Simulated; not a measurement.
## H_Br in KBr (Fm-3m), charge 0

Aim: the structure, spin and electronic states of H_Br in KBr (Fm-3m) with charge 0. The model is a cell of 54 host atoms with 1 Br taken out and 1 H put in.

Method: plane-wave PAW DFT, PBEsol; relaxation and single points of a defect supercell.

### 1. The structure

The cell holds 54 atoms: 27 K, 26 Br and 1 H. Cell: a = 13.895 Å, b = 13.895 Å, c = 13.895 Å, α = 60.0°, β = 60.0°, γ = 60.0°. It derives from KBr (space group Fm-3m). Nearest the centre at fractional (0.500, 0.500, 0.500): H28 at 0.00 Å, K51 at 3.27 Å, K47 at 3.27 Å, K35 at 3.27 Å, K45 at 3.27 Å, K29 at 3.27 Å, K33 at 3.27 Å, Br10 at 4.63 Å.

As a file:

```xyz
54
Lattice="0.0000 9.8249 9.8249 9.8249 0.0000 9.8249 9.8249 9.8249 0.0000" Properties=species:S:1:pos:R:3 pbc="T T T"
K     0.0000    0.0000    0.0000
Br    3.2750    3.2750    3.2750
K     3.2750    3.2750    0.0000
Br    6.5499    6.5499    3.2750
K     6.5499    6.5499    0.0000
Br    9.8249    9.8249    3.2750
K     3.2750    0.0000    3.2750
Br    6.5499    3.2750    6.5499
K     6.5499    3.2750    3.2750
Br    9.8249    6.5499    6.5499
K     9.8249    6.5499    3.2750
Br   13.0999    9.8249    6.5499
K     6.5499    0.0000    6.5499
Br    9.8249    3.2750    9.8249
K     9.8249    3.2750    6.5499
Br   13.0999    6.5499    9.8249
K    13.0999    6.5499    6.5499
Br   16.3748    9.8249    9.8249
K     0.0000    3.2750    3.2750
Br    3.2750    6.5499    6.5499
K     3.2750    6.5499    3.2750
Br    6.5499    9.8249    6.5499
K     6.5499    9.8249    3.2750
Br    9.8249   13.0999    6.5499
K     3.2750    3.2750    6.5499
Br    6.5499    6.5499    9.8249
K     6.5499    6.5499    6.5499
H     9.8249    9.8249    9.8249
K     9.8249    9.8249    6.5499
Br   13.0999   13.0999    9.8249
K     6.5499    3.2750    9.8249
Br    9.8249    6.5499   13.0999
K     9.8249    6.5499    9.8249
Br   13.0999    9.8249   13.0999
K    13.0999    9.8249    9.8249
Br   16.3748   13.0999   13.0999
K     0.0000    6.5499    6.5499
Br    3.2750    9.8249    9.8249
K     3.2750    9.8249    6.5499
Br    6.5499   13.0999    9.8249
K     6.5499   13.0999    6.5499
Br    9.8249   16.3748    9.8249
K     3.2750    6.5499    9.8249
Br    6.5499    9.8249   13.0999
K     6.5499    9.8249    9.8249
Br    9.8249   13.0999   13.0999
K     9.8249   13.0999    9.8249
Br   13.0999   16.3748   13.0999
K     6.5499    6.5499   13.0999
Br    9.8249    9.8249   16.3748
K     9.8249    9.8249   13.0999
Br   13.0999   13.0999   16.3748
K    13.0999   13.0999   13.0999
Br   16.3748   16.3748   16.3748
```

The host's dielectric constants go in as inputs: 2.62 for the electrons alone, 5.31 with the ions, from a response run on this crystal (DFPT, PBEsol) at that run's own cell.

The cell's shortest repeat is 13.9 Å.

### 2. Relaxing the atoms, PBEsol

Random displacements of about 0.05 Å break the site symmetry at the start, so that the relaxation can reach a distorted minimum if there is one. Forces are taken at one point at (¼, ¼, ¼).

q0.relax/input.yaml reads:

```yaml
crystal:
  lattice:
    - [0.0, 3.27496591, 3.27496591]
    - [3.27496591, 0.0, 3.27496591]
    - [3.27496591, 3.27496591, 0.0]
  atoms:
    - { symbol: K, position: [0.0, 0.0, 0.0] }
    - { symbol: Br, position: [0.5, 0.5, 0.5] }
  supercell: [3, 3, 3]
  defects: [{ substitution: { at: 27, symbol: H } }]
basis:
  ecutwfc: 420
  xc_grid: 2
hamiltonian:
  xc: pbesol
  pseudopotentials: { kind: paw, paw: { folder: soft_1 }, xc_functional: pbe }
kpoints:
  mp_grid: { grid: [1, 1, 1], shift: [0.25, 0.25, 0.25] }
scf:
  occupations: { method: fixed }
  max_iter: 80
output:
  forces: true
  charged_corrections: { epsilon: 2.62, static_epsilon: 5.31 }
relax:
  f_tol: 0.02
  max_steps: 80
  random_displacement: { amplitude: 0.05, seed: 2290 }
checkpoint:
  write: "../q0.relax.run"
  compress: false
  write_wavefunctions: true
  write_every: 100000
```

Started as:

```
$ dft run input.yaml --threads 8 --pin off --max-ram 15073MiB --backend cpu --events-out ev --progress --plain --runs-dir out
```

Numbers of over 12 decimals in the logs are rounded to 6 here.

Log:

```text
[... repeated set-up lines and file paths are left out, and long positions are rounded to six places ...]
Engine: dft, aarch64-unknown-linux-gnu
Pseudopotentials: kind: paw
Pseudopotential: K, paw, valence charge 9, recommended cutoff 420 eV (normal), soft_1/K.paw
Pseudopotential: Br, paw, valence charge 7, recommended cutoff 420 eV (normal), soft_1/Br.paw
Pseudopotential: H, paw, valence charge 1, recommended cutoff 420 eV (normal), soft_1/H.paw
Functional definition: PBEsol
  exchange = pbesol_x
  correlation = pbesol_c
Crystal: 54 atoms, lattice volume = 1896.768 Å³
Basis set: ecut = 420 eV, 37117 PW (Γ), exchange–correlation on 192×192×192 points (8 copies of the dense FFT grid, shifted against one another)
Bands: 267, of which v1, the nominal top of the filled ones, is band 213 counted from 1 (212 counted from 0)
Symmetry: 1 space group operations
k-points: 1
Non-local potential: K, projectors of the file, l = 0: 3, l = 1: 2, l = 2: 2
Non-local potential: Br, projectors of the file, l = 0: 2, l = 1: 2, l = 2: 2
Non-local potential: H, projectors of the file, l = 0: 2, l = 1: 1
PAW form: soft (Blöchl's): semilocal exchange-correlation on the pseudo side does not see the compensation charge
PAW frozen core: K, regenerated for the run's functional, and the local potential with it (the file was generated under x = pbe(κ = 0.804, μ = 0.219515), c = pbe(β = 0.066725))
PAW frozen core: Br, regenerated for the run's functional, and the local potential with it (the file was generated under x = pbe(κ = 0.804, μ = 0.219515), c = pbe(β = 0.066725))
PAW one-centre angular grid: K, 110 points (default); XC on 64 Gauss nodes
PAW one-centre angular grid: Br, 110 points (default); XC on 64 Gauss nodes
PAW one-centre angular grid: H, 110 points (default); XC on 64 Gauss nodes
Initial density: superposition of atomic densities (chi_scale 0.1, normalization cell, long waves kept (reshape's long-wave potential 0.21 eV rms))
Initial wavefunctions: pseudopotential atomic-orbital guess
Functional: x = pbesol(κ = 0.804, μ = 0.123457), c = pbesol(β = 0.046)
SCF iter   1: F=—  HF=-112206.723484 eV  |F-HF|=—  |Δ(HF+E_count)|=         —  Δρ=3.63e-2  dr2=4.55e1  ethr=3.10e-3  ⟨swp⟩=5.0  Hψ=767  notcnv=0  defer=52
preconditioner: auto → Resta (q_TF=auto, 2.127 Å⁻¹)  ε∞=2.3  [insulator: Δε(μ)=3.406 eV  Ē_g=14.175 eV  n_scr=330 (ndim 8)  ℏωp=16.4 eV  f_vac=0.000  ε∞_Penn≈2.3]
SCF iter   2: F=—  HF=-112189.380419 eV  |F-HF|=—  |Δ(HF+E_count)|=    1.73e1  Δρ=1.09e-2  dr2=5.23e0  ethr=3.10e-3  ⟨swp⟩=4.0  Hψ=505  notcnv=0  defer=50
SCF iter   3: F=—  HF=-112187.447760 eV  |F-HF|=—  |Δ(HF+E_count)|=    1.93e0  Δρ=4.61e-3  dr2=5.40e-1  ethr=1.23e-3  ⟨swp⟩=2.0  Hψ=448  notcnv=0  defer=52
SCF iter   4: F=—  HF=-112187.499662 eV  |F-HF|=—  |Δ(HF+E_count)|=   5.19e-2  Δρ=8.07e-4  dr2=2.68e-2  ethr=1.27e-4  ⟨swp⟩=6.0  Hψ=369  notcnv=0  defer=52
SCF iter   5: F=—  HF=-112187.514340 eV  |F-HF|=—  |Δ(HF+E_count)|=   1.47e-2  Δρ=3.14e-4  dr2=2.34e-3  ethr=6.28e-6  ⟨swp⟩=3.0  Hψ=566  notcnv=0  defer=52
SCF iter   6: F=—  HF=-112187.518187 eV  |F-HF|=—  |Δ(HF+E_count)|=   3.85e-3  Δρ=8.12e-5  dr2=1.58e-4  ethr=5.50e-7  ⟨swp⟩=2.0  Hψ=455  notcnv=0  defer=52
SCF iter   7: F=-112187.518266 eV  HF=-112187.518253 eV  |F-HF|=1.28e-5  |Δ(HF+E_count)|=   6.65e-5  Δρ=2.27e-5  dr2=7.25e-6  ethr=2.35e-9  ⟨swp⟩=3.0  Hψ=887  notcnv=0
SCF 1 converged in 7 iterations: F = -112187.518266 eV  dr2 = 7.25e-6
  greatest PAW one-centre occupation: 0.987 electrons in one spin orbital (limit 2), on the K atom at site 36 (counted from 0), in its partial waves of l = 0
relax step   1: F+E_penalty+E_count = -112187.51826590 eV  Δ(F+E_penalty+E_count) = +0.000e0 eV  max|allowed force component| = 2.015e-1 eV/Å  Δτ_max = 0.0000 Å  (7 SCF iters, dr2 threshold 1.00e-5 eV, accepted)
[... the SCF cycles and remarks between the steps are left out from here to the last step ...]
relax step   2: F+E_penalty+E_count = -112187.67726353 eV  Δ(F+E_penalty+E_count) = -1.590e-1 eV  max|allowed force component| = 7.311e-2 eV/Å  Δτ_max = 0.1258 Å  (6 SCF iters, dr2 threshold 2.54e-6 eV, accepted)
SCF iter   1: F=—  HF=-112187.727709 eV  |F-HF|=—  |Δ(HF+E_count)|=         —  Δρ=1.33e-3  dr2=5.61e-2  ethr=1.64e-4  ⟨swp⟩=6.0  Hψ=578  notcnv=0  defer=52
SCF iter   2: F=—  HF=-112187.709830 eV  |F-HF|=—  |Δ(HF+E_count)|=   1.79e-2  Δρ=4.33e-4  dr2=5.93e-3  ethr=1.32e-5  ⟨swp⟩=3.0  Hψ=447  notcnv=0  defer=52
SCF iter   3: F=—  HF=-112187.708263 eV  |F-HF|=—  |Δ(HF+E_count)|=   1.57e-3  Δρ=1.41e-4  dr2=4.00e-4  ethr=1.39e-6  ⟨swp⟩=3.0  Hψ=380  notcnv=0  defer=52
SCF iter   4: F=—  HF=-112187.708221 eV  |F-HF|=—  |Δ(HF+E_count)|=   4.18e-5  Δρ=1.78e-5  dr2=8.04e-6  ethr=9.39e-8  ⟨swp⟩=2.0  Hψ=430  notcnv=0  defer=52
SCF iter   5: F=—  HF=-112187.707751 eV  |F-HF|=—  |Δ(HF+E_count)|=   4.70e-4  Δρ=5.99e-6  dr2=8.55e-7  ethr=1.89e-9  ⟨swp⟩=2.0  Hψ=427  notcnv=0  defer=52
SCF iter   6: F=-112187.707752 eV  HF=-112187.707752 eV  |F-HF|=4.82e-8  |Δ(HF+E_count)|=   5.94e-7  Δρ=1.22e-6  dr2=2.77e-8  ethr=2.35e-11  ⟨swp⟩=4.0  Hψ=883  notcnv=0
SCF 3 converged in 6 iterations: F = -112187.707752 eV  dr2 = 2.77e-8
relax step   3: F+E_penalty+E_count = -112187.70775165 eV  Δ(F+E_penalty+E_count) = -3.049e-2 eV  max|allowed force component| = 6.293e-3 eV/Å  Δτ_max = 0.0592 Å  (6 SCF iters, accepted)
NSCF: frozen V_eff on 1 k-points
the search or the solves at the SCF's close may have found levels that the self-consistency loop had missed (the run counts none). By its estimate they hold under 1e-12 electrons; where the run keeps them, the occupations were computed again with them
the band table was solved once a step of the walk had ended and its energy, with any forces and stress, was formed, with the checks that follow a solve (1378 applications of the Hamiltonian). They found nothing against the state; [...]
SCF converged after 6 iterations
Free energy (F): -112187.707752 eV
Harris-Foulkes:  -112187.707752 eV  (|F-HF|=4.82e-8)
Internal energy: -112187.707752 eV  (E = F + TS)
E sigma→0 (E₀):  -112187.707752 eV
Fermi energy:    2.368802 eV
--- Per-component energies (eV) ---
  E_band       = -3575.423968
  E_kinetic    = 10327.779614
  E_local      = -21903.503503  (includes V_loc(G=0)·N_el)
  E_nonlocal   = 1714.232417
  E_hartree    = 7265.677473
  E_xc         = -8703.803281
  E_vxc        = -7299.748543  (∫ρ·V_xc dr)
  E_paw        = -79566.963241  (= ΣΔE_a)
  E_vpaw       = -945.537654  (= ΣTr[D̂ρ^β])
  E_aug_tail   = -0.000937  (compensation charges beyond the density's cutoff)
  E_ewald      = -21326.438240
  E_core_change = 5.311946  (= ΣΔE_core)
  E_smearing   = -0.000000  (= −TS)
  E_closure    = -0.000000  (closes the sum)
  Σ components = -112187.707752   (vs F -112187.707752, Δ=0.00e0)
--- Forces (eV/Å), atoms counted from 1 ---
  atom   1  K     -0.00053450     0.00254923    -0.00164497
  atom   2  Br    -0.00171341     0.00081457     0.00082663
  [... 25 atoms left out ...]
  atom  28  H     -0.00357341     0.00072212     0.00400651
  atom  29  K     -0.00083030    -0.00012499     0.00041611
  [... 3 atoms left out ...]
  atom  33  K     -0.00113052    -0.00259571    -0.00308942
  [... 1 atom left out ...]
  atom  35  K      0.00115581    -0.00180604    -0.00098996
  [... 4 atoms left out ...]
  atom  40  Br     0.00331025    -0.00250464     0.00177612
  [... 3 atoms left out ...]
  atom  44  Br     0.00012653    -0.00127526    -0.00329798
  atom  45  K     -0.00019359     0.00063974     0.00157048
  atom  46  Br     0.00206502    -0.00320677    -0.00219990
  atom  47  K      0.00015062    -0.00257338     0.00429462
  [... 3 atoms left out ...]
  atom  51  K      0.00006791     0.00038067    -0.00052158
  [... 3 atoms left out ...]
  max |Σ_I F_I| component: 1.02e-5 eV/Å
--- Band table (eV) ---
  k-point 0: bands = ["-26.6166", "-26.6142", "-26.6117", "-26.6095", [... 259 left out ...] "8.8292", "8.8495", "8.9199", "9.0805"]
--- Relaxed structure (3 steps of the walk, 3 accepted, 0 SCFs on fresh bases) ---
  F+E_penalty+E_count = -112187.70775165 eV   max|allowed force component| = 6.293e-3 eV/Å
  atoms:
    - { symbol: K, position: [-7.936115426568019e-5, -0.000184, 7.742316515199773e-6] }
    - { symbol: Br, position: [0.166596, 0.166492, 0.166959] }
    [... 25 atoms left out ...]
    - { symbol: H, position: [0.498866, 0.499915, 0.500921] }
    - { symbol: K, position: [0.341018, 0.340585, 0.659263] }
    [... 3 atoms left out ...]
    - { symbol: K, position: [0.341238, 0.658544, 0.341368] }
    [... 1 atom left out ...]
    - { symbol: K, position: [0.341303, 0.658495, 0.659050] }
    [... 4 atoms left out ...]
    - { symbol: Br, position: [0.832041, 0.167453, 0.500157] }
    [... 3 atoms left out ...]
    - { symbol: Br, position: [0.831992, 0.499776, 0.168375] }
    - { symbol: K, position: [0.659000, 0.340487, 0.341203] }
    - { symbol: Br, position: [0.832094, 0.499464, 0.500200] }
    - { symbol: K, position: [0.659129, 0.340205, 0.659647] }
    [... 3 atoms left out ...]
    - { symbol: K, position: [0.659120, 0.658950, 0.341139] }
    [... 3 atoms left out ...]
```

The job ended after 78 s (8 threads of Arm Neoverse N1, shared host; peak memory 2.9 GiB).

Relaxation path:

```
step  energy less that of the first step (eV)  largest force component (eV/Å)
   1                                   0.0000                          0.2015
   2                                  -0.1590                          0.0731
   3                                  -0.1895                          0.0063
```

The atoms that moved most (Å, from the sites as typed, ahead of the random displacement, the mean shift of all atoms taken out):

```
atom      dx      dy      dz  length
 K33   0.001   0.155   0.001   0.155
 K35  -0.153   0.001   0.001   0.153
 K29   0.000   0.001   0.150   0.150
 K45   0.149   0.000  -0.002   0.149
 K51   0.003   0.001  -0.147   0.147
 K47   0.000  -0.145  -0.003   0.145
Br42  -0.002  -0.039  -0.001   0.039
Br50   0.000   0.000  -0.038   0.038
```

The largest force component ends at 0.0063 eV/Å, within the tolerance of 0.02 eV/Å. The energy fell by 0.19 eV, counted from the randomly displaced start.

Neighbours of H28 at the end:

```
atom  distance (Å)
 K35         3.112
 K29         3.116
 K33         3.116
 K47         3.134
 K45         3.136
 K51         3.137
Br12         4.599
Br10         4.603
Br16         4.605
Br30         4.610
Br24         4.612
Br22         4.613
Br34         4.615
Br26         4.617
Br32         4.618
Br46         4.622
```

[end of part 1 of 2]

[Logs are printed without paths, hosts, clocks, repeated set-up lines and the standing remarks that a program may print on its own settings, such as how far it seeks lower states.]

[Hosts, paths, dates, database ids (printed as entryN), source tags and the programs' standing remarks are cut or masked in the printed files.]

[A defect's name tells the site on which it was built; relaxed atoms can leave that site.]

[For some hosts the program warned that the k-mesh of the response run may be too coarse for force constants and the static dielectric constant; such warnings are not shown here.]
